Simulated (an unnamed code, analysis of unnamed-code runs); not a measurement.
## LiBr (Fm-3m):V_Br, thermodynamic levels from a 54-atom cell

Charge states of V_Br in LiBr (Fm-3m), set against the band edges. Model: a cell of 54 host atoms with 1 Br taken out.

Calculated with the unnamed code; place-levels on PBE runs: charge-transition levels and formation energies with image-charge correction and potential alignment at the atomic sites.

### Step 1. The structure

The cell holds 53 atoms: 27 Li and 26 Br. Its edges and angles: a = 11.686 Å, b = 11.686 Å, c = 11.686 Å, α = 60.0°, β = 60.0°, γ = 60.0°. It derives from LiBr (space group Fm-3m). Nearest the centre at fractional (0.500, 0.500, 0.500): Li50 at 2.75 Å, Li46 at 2.75 Å, Li34 at 2.75 Å, Li32 at 2.75 Å, Li44 at 2.75 Å, Li28 at 2.75 Å, Br26 at 3.90 Å, Br31 at 3.90 Å.

As a file:

```xyz
53
Lattice="0.0000 8.2633 8.2633 8.2633 0.0000 8.2633 8.2633 8.2633 0.0000" Properties=species:S:1:pos:R:3 pbc="T T T"
Li    0.0000    0.0000    0.0000
Br    2.7544    2.7544    2.7544
Li    2.7544    2.7544    0.0000
Br    5.5089    5.5089    2.7544
Li    5.5089    5.5089    0.0000
Br    8.2633    8.2633    2.7544
Li    2.7544    0.0000    2.7544
Br    5.5089    2.7544    5.5089
Li    5.5089    2.7544    2.7544
Br    8.2633    5.5089    5.5089
Li    8.2633    5.5089    2.7544
Br   11.0178    8.2633    5.5089
Li    5.5089    0.0000    5.5089
Br    8.2633    2.7544    8.2633
Li    8.2633    2.7544    5.5089
Br   11.0178    5.5089    8.2633
Li   11.0178    5.5089    5.5089
Br   13.7722    8.2633    8.2633
Li    0.0000    2.7544    2.7544
Br    2.7544    5.5089    5.5089
Li    2.7544    5.5089    2.7544
Br    5.5089    8.2633    5.5089
Li    5.5089    8.2633    2.7544
Br    8.2633   11.0178    5.5089
Li    2.7544    2.7544    5.5089
Br    5.5089    5.5089    8.2633
Li    5.5089    5.5089    5.5089
Li    8.2633    8.2633    5.5089
Br   11.0178   11.0178    8.2633
Li    5.5089    2.7544    8.2633
Br    8.2633    5.5089   11.0178
Li    8.2633    5.5089    8.2633
Br   11.0178    8.2633   11.0178
Li   11.0178    8.2633    8.2633
Br   13.7722   11.0178   11.0178
Li    0.0000    5.5089    5.5089
Br    2.7544    8.2633    8.2633
Li    2.7544    8.2633    5.5089
Br    5.5089   11.0178    8.2633
Li    5.5089   11.0178    5.5089
Br    8.2633   13.7722    8.2633
Li    2.7544    5.5089    8.2633
Br    5.5089    8.2633   11.0178
Li    5.5089    8.2633    8.2633
Br    8.2633   11.0178   11.0178
Li    8.2633   11.0178    8.2633
Br   11.0178   13.7722   11.0178
Li    5.5089    5.5089   11.0178
Br    8.2633    8.2633   13.7722
Li    8.2633    8.2633   11.0178
Br   11.0178   11.0178   13.7722
Li   11.0178   11.0178   11.0178
Br   13.7722   13.7722   13.7722
```

The host's dielectric constants go in as inputs: 3.56 for the electrons alone, 12.63 with the ions, from a response run on this crystal (DFPT, PBEsol) at that run's own cell.

The cell's shortest repeat is 11.7 Å.

### Step 2. What was run first

Levels follow from differences of total energies between charge states, each relaxed by itself.

Each atom starts 0.05 Å or so off its site in a random direction: a symmetric start keeps its symmetry, and would miss off-centre moves and Jahn–Teller distortions. Forces are taken at the zone centre alone. The cell holds 1 electron fewer than the neutral one, with a uniform background that keeps it neutral on the whole.

The sampling was tested on the host first: at the k-points planned (1x1x1 Gamma-centred) its energy lies 0.036 eV an atom from the dense-mesh value, so the final energies take a denser sampling.

One of the inputs; charge, spin and start change from state to state.

Input file qp1.relax_smeared/input.yaml:

```yaml
crystal:
  lattice:
    - [0.0, 2.75444022, 2.75444022]
    - [2.75444022, 0.0, 2.75444022]
    - [2.75444022, 2.75444022, 0.0]
  atoms:
    - { symbol: Li, position: [0.0, 0.0, 0.0] }
    - { symbol: Br, position: [0.5, 0.5, 0.5] }
  supercell: [3, 3, 3]
  defects: [{ vacancy: 27 }]
total_charge: 1
basis:
  ecutwfc: 420
  xc_grid: 2
hamiltonian:
  xc: pbe
kpoints:
  mp_grid: { grid: [1, 1, 1] }
scf:
  occupations: { method: fermi_dirac, width: 0.01 }
  max_iter: 60
output:
  forces: true
  charged_corrections: { epsilon: 3.56, static_epsilon: 12.63 }
relax:
  f_tol: 0.01
  max_steps: 80
  random_displacement: { amplitude: 0.05, seed: 7 }
checkpoint:
  write: "../qp1.relax_smeared.run"
  compress: false
  write_wavefunctions: true
  write_every: 100000
```

Started as:

```
dft run input.yaml --threads 4 --pin off --max-ram 7536MiB --backend cpu --events-out ev --progress --plain --runs-dir out
```

Defect states can disperse in a cell of this size, so the energy is taken again at a 2×2×2 shifted mesh, on the relaxed structure.

The run of this state that the levels use, under PBE:

Input file qp1.point/input.yaml:

```yaml
crystal:
  checkpoint: "../qp1.relax_smeared.run"
  host: checkpoint
total_charge: 1
basis:
  ecutwfc: 420
  xc_grid: 2
hamiltonian:
  xc: pbe
kpoints:
  mp_grid: { grid: [2, 2, 2], shift: [0.5, 0.5, 0.5] }
scf:
  occupations: { method: fermi_dirac, width: 0.01 }
  max_iter: 60
output:
  forces: true
  eigenvalues: true
  charged_corrections:
    epsilon: 3.56
    static_epsilon: 12.63
    defect_position: [0.5, 0.5, 0.5]
  eigenstates: { localisation: true }
  populations: true
  band_densities: [{ bands: [v1, v1] }, { bands: [c1, c1] }]
  write_density: true
  write_potential: true
  volumetric_format: npy
checkpoint:
  read: "../qp1.relax_smeared.run"
  write: "../qp1.point.run"
  compress: false
  write_wavefunctions: false
  write_every: 100000
```

Relaxations under PBE at the zone centre alone; times on 4 threads of Intel Xeon Platinum 8488C (Sapphire Rapids), shared host:

```tsv
charge	moment (μB)	occupations	outcome	steps	largest displacement against the far atoms (Å)	time
+1	0	fermi-dirac	converged	5	0.31	14 s
0	1	fermi-dirac	converged	3	0.03	19 s
```

Single points under PBE at a 2×2×2 shifted mesh; times on 4 threads of Intel Xeon Platinum 8488C (Sapphire Rapids), shared host:

```tsv
charge	moment (μB)	occupations	outcome	time
+1	0	fermi-dirac	converged	35 s
0	1	fermi-dirac	converged	78 s
```

Distances (Å) from the ideal centre to the nearest atoms after relaxation with PBE:

```tsv
charge	moment (μB)	1.	2.	3.	4.	5.	6.
0	1	Li 2.75	Li 2.75	Li 2.76	Li 2.76	Li 2.77	Li 2.79
+1	0	Li 3.06	Li 3.06	Li 3.06	Li 3.06	Li 3.07	Li 3.07
```

### Step 3. Levels against the band edges, PBE

A charged cell interacts with its images and the background, and its potential has another zero than the host's. place-levels removes the first by a point-charge model, screened by the static dielectric constant since the ions have relaxed around the charge, and the second by comparing potentials at atoms far from the defect.

The host is a run of the defect-free crystal in the same cutoffs, grids and k-points, so that basis and sampling errors cancel in part in the differences. Its band edges come from a run of the primitive cell that searches the zone for them. Chemical potentials are energies per atom of Br (solid Br2 (Cmce)), run with the same functional and cutoff.

Input file levels.point.yaml:

```yaml
host:
  run: host.point.run
  levels_from: { run: edges.point.run }
states: [qp1.point.run, q0_M1.point.run]
geometry_from:
  qp1.point.run: qp1.relax_smeared.run
  q0_M1.point.run: q0_M1.relax_smeared.run
chemical_potentials:
  Br:
    energy: -2783.181361
    dataset: "<sha256 of the dataset>"
epsilon: 3.56
static_epsilon: 12.63
vertical:
  - { from: qp1.point.run, to: qp1.point_neutral.run }
```

Started as:

```
dft place-levels levels.point.yaml -- --threads 4 --pin off --max-ram 7536MiB
```

Numbers of over 12 decimals in the logs are rounded to 6 here.

Log:

```text
(+1/0) 3.989 eV above the valence edge, 0.925 eV under the conduction edge
formation energy of charge +1: -0.019 eV with the Fermi level at the valence edge
formation energy of charge 0: +3.971 eV with the Fermi level at the valence edge
vertical +1 to 0: no energy, since no alignment is typed
  the change from vertical[0].from (qp1.point.run) to vertical[0].to (qp1.point_neutral.run): by its potential at epsilon 3.56 it stands at 0.499 0.501 0.500, with an rms radius of about 1.0 Å (0.6 0.6 0.6 Å across the planes of the cell's vectors); [...]
  edges by pbe of host.levels_from (edges.point.run), its mesh sampled to repeats of 35.06 Å (the valence edge +0.025 eV and the conduction edge -0.266 eV from those of the host's own run), gap 4.915 eV; the host is sampled to repeats of 23.37 Å
  the defect's cells are sampled to repeats of 23.37 Å, like sampling
  charge +1: -77974.7518 eV with its correction of -0.080 eV, at epsilon 12.63, aligned at sites: -0.2381 eV, mean over 21 atomic sites at or beyond 5.84 Å from the defect at [0.5000, 0.5000, 0.5000], with +0.000000 for the charge's moments and without [...]
  charge 0: +0.000 eV for its dipole among its images, +0.000 omitted
  of states[0] (qp1.point.run): its alignment with the host at atomic sites is doubtful: the cell is too small to show whether the defect's potential has decayed: take a larger one
  of states[1] (q0_M1.point.run): its alignment with the host at atomic sites is doubtful: the cell is too small to show whether the defect's potential has decayed: take a larger one
```

Run time: 0.22 s. Hardware: 4 threads of Intel Xeon Platinum 8488C (Sapphire Rapids), shared host.

Levels between the charges placed, in eV above the valence top:

```tsv
	gap (eV)	(+1/0)
PBE	4.91	3.99
```

Corrections by state:

```tsv
charge	moment (μB)	image terms and alignment (eV)	band filling (eV)	ε used	over the lowest of its charge, as the program ranks them, band filling apart (eV)
+1	0.0	-0.080	-	12.63	0.000
0	1.0	0.000	-	-	0.000
```

The charged structures listed were also run neutral, and place-levels reads from each pair, by the potential or the spins, how wide the charge is by which they differ; that can be the carrier of either run.

```tsv
charge	rms radius (Å)	spread where it is widest against the cell (Å)	wide from (Å)	reading
+1	1.0	0.60	1.65	narrow
```

The neutral runs of these pairs need not share the spin of the lowest neutral state, and very wide values only mean spread over the cell.

From the program's caveats on the states, each cut to its opening words:

- charge +1, 0 (1 μB): its alignment with the host at atomic sites is doubtful: the cell is too small to show whether the defect's potential has decayed: take a larger one

Chemical potentials of the elements' reference phases, run alike. Formation energy by charge state (elemental references; gap 4.91 eV):

```tsv
charge	at valence top (eV)	at conduction bottom (eV)	correction included (eV)
+1	-0.02	4.90	-0.08
0	3.97	3.97	0.00
```

Fermi level (eV), lowest formation energy (eV) and a bar from the least value:
```
     0.00      -0.02 
     0.45       0.43 ###
     0.89       0.87 #######
     1.34       1.32 ##########
     1.79       1.77 #############
     2.23       2.21 #################
     2.68       2.66 ####################
     3.13       3.11 ########################
     3.58       3.56 ###########################
     4.02       3.97 ##############################
     4.47       3.97 ##############################
     4.91       3.97 ##############################
```

### Step 4. Effect of the sampling

The relaxations' own energies give the levels at their sampling, for comparison.

Input file levels.relax_mesh.yaml:

```yaml
host:
  run: host.relax.run
  levels_from: { run: edges.relax.run }
states: [qp1.relax_smeared.run, q0_M1.relax_smeared.run]
chemical_potentials:
  Br:
    energy: -2783.181361
    dataset: "<sha256 of the dataset>"
```

Started as:

```
dft place-levels levels.relax_mesh.yaml -- --threads 4 --pin off --max-ram 7536MiB
```

Log:

```text
(+1/0) 3.750 eV above the valence edge, 1.165 eV under the conduction edge
formation energy of charge +1: -0.222 eV with the Fermi level at the valence edge
formation energy of charge 0: +3.527 eV with the Fermi level at the valence edge
  edges by pbe of host.levels_from (edges.relax.run), its mesh sampled to repeats of 35.06 Å (the valence edge -0.038 eV and the conduction edge -0.027 eV from those of the host's own run), gap 4.915 eV; the host is sampled to repeats of 11.69 Å
[... the lines on each state left out ...]
```

The job ended after 0.1 s (4 threads).

Levels between neighbouring charges, in eV above the valence top:

```tsv
	gap (eV)	(+1/0)
the zone centre alone	4.91	3.75
a 2×2×2 shifted mesh	4.91	3.99
```

Going from the zone centre alone to a 2×2×2 shifted mesh moves the levels that carry no band-filling term by up to 0.24 eV and formation energies against the elements by up to 0.44 eV.

### Step 5. What came out

- gap of the host: 4.91 eV (PBE)
- level (plus 1/0): 3.99 eV above the valence top
- lowest of the charges placed, just above the valence top (0.02 eV): +1
- lowest of the charges placed, just below the conduction bottom (0.02 eV): 0
- lowest formation energy at mid-gap of the charges run, elemental references: 2.44 eV

Of the charges placed (0 and +1), the lowest changes at 3.99 eV (+1/0) above the valence top, in a gap of 4.91 eV. Charges above +1 and below 0 were not placed, so these runs say nothing of levels that involve them. States placed: +1 at 0 μB; 0 at 1 μB. Other spin states or structures, where not listed, weren't placed. Going from the zone centre alone to a 2×2×2 shifted mesh moves the levels that carry no band-filling term by up to 0.24 eV and formation energies against the elements by up to 0.44 eV. The program doubts the alignment of potentials for at least one state, a sign that the cell is small. Limits: PBE makes the gap too small and tends to spread out bound carriers.

[Logs are printed without paths, hosts, clocks, repeated set-up lines and the standing remarks that a program may print on its own settings, such as how far it seeks lower states.]

[Hosts, paths, dates, database ids (printed as entryN), source tags and the programs' standing remarks are cut or masked in the printed files.]

[Where a table of states has a column of steps, it counts the stored structures, which are thinned; the runs took as many ionic steps or more.]

[A defect's name tells the site on which it was built; relaxed atoms can leave that site.]

[For some hosts the program warned that the k-mesh of the response run may be too coarse for force constants and the static dielectric constant; such warnings are not shown here.]
